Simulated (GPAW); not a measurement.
Planning a run of GPAW 26.7.0 on SiO2 (Quartz). The input:

```python
import json
import numpy as np
from gpaw.mpi import world
from gpaw.response.g0w0 import G0W0

gw = G0W0('full.gpw',
    filename='gw',
    kpts=[0, 11],
    bands=(22, 26),
    ecut=50,
    nbands=90,
    integrate_gamma='WS',
    mpa={'npoles': 4, 'wrange': [0, 40], 'varpi': 20.0, 'eta0': 0.01, 'eta_rest': 1.0, 'alpha': 1})
gw.calculate()
res = {mode: {k: v for k, v in r.items() if k != 'sigma_eskwn'}
       for mode, r in gw.all_results.items()}

if world.rank == 0:
    with open('result.json', 'w') as f:
        json.dump(res, f, default=lambda x: x.tolist())
```

```sh
mpirun -n 4 gpaw python run.py
```

The stored states that it reads are on a 3×3×4 mesh. It takes space group P3_121 (No. 152, trigonal). The conventional cell has a = 4.916 Å, b = 4.916 Å, c = 5.409 Å, α = 90.00°, β = 90.00°, γ = 120.00°. Nearest to Si lie 4 O at 1.61 Å. Nearest to O lie 2 Si at 1.61 Å. Farther neighbours and most contacts between anions are not listed.

Q: How long will it take on 4 MPI ranks of Intel Xeon Platinum 8375C at 2.90GHz (Ice Lake), shared host, and how much memory?

It took 66 s; on shared hardware allow 33 s to 2.2 min. Peak host memory was 1.6 GiB.

The screening grows as filled bands × empty bands × pairs of k points, times the square of the screening basis for the matrix.

[Paths, hosts, dates, memory and timing lines, banners, echoed tables and standing remarks are left out of the program output.]

[Logs are printed without paths, hosts, clocks, repeated set-up lines and the standing remarks that a program may print on its own settings, such as how far it seeks lower states.]

[Runs of the session that timed out or met a known fault of the program may be left out.]

[Hosts, paths, dates, database ids (printed as entryN), source tags and the programs' standing remarks are cut or masked in the printed files.]
